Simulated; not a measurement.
Records of electronic-structure calculations.

```xyz
22
Lattice="1.975 -13.414 0.000 1.975 13.414 0.000 0.000 0.000 5.688" Properties=species:S:1:pos:R:3 pbc="T T T" subject="Sr2Nb2O7 (Cmc2_1): relaxation for a chemical potential" method="plane-wave PAW DFT, PBEsol; relaxation of a reference phase for chemical potentials; PAW set soft_1" program="unnamed code" settings="cutoff 420 eV, 7×7×5 k-mesh, smearing width 0.01 eV, PAW set soft 1" cost="1 run, 11 min in all on 4 threads of Arm Neoverse V2, shared host (the runs of this entry)" formation_energy_from_sr_fcc_nb_bcc_and_o_o2_molecule="-3.006 eV/atom" volume_per_atom_start_and_end="14.12 and 13.70 Å³" cell_vectors_at_the_end_lengths="13.559, 13.559, 5.688 Å"
Sr    1.975    5.626    0.173
Sr    1.975   -5.626    3.017
Sr    1.975    1.395    2.684
Sr    1.975   -1.395    5.528
Nb    1.975   -9.088    2.835
Nb    1.975    9.088   -0.009
Nb    1.975   11.879    2.691
Nb    1.975  -11.879    5.535
O     1.975    1.286    5.392
O     1.975   -1.286    2.547
O     1.975  -10.920    3.818
O     1.975   10.920    0.974
O     1.975   -8.027    4.324
O     1.975    8.027    1.480
O     1.975    7.676    4.453
O     1.975   -7.676    1.609
O     1.975  -13.227    1.280
O     1.975   13.227    4.124
O     1.975  -10.481    1.038
O     1.975   10.481    3.882
O     1.975    4.039    2.657
O     1.975   -4.039    5.501
```

[Logs are printed without paths, hosts, clocks, repeated set-up lines and the standing remarks that a program may print on its own settings, such as how far it seeks lower states.]

[Hosts, paths, dates, database ids (printed as entryN), source tags and the programs' standing remarks are cut or masked in the printed files.]
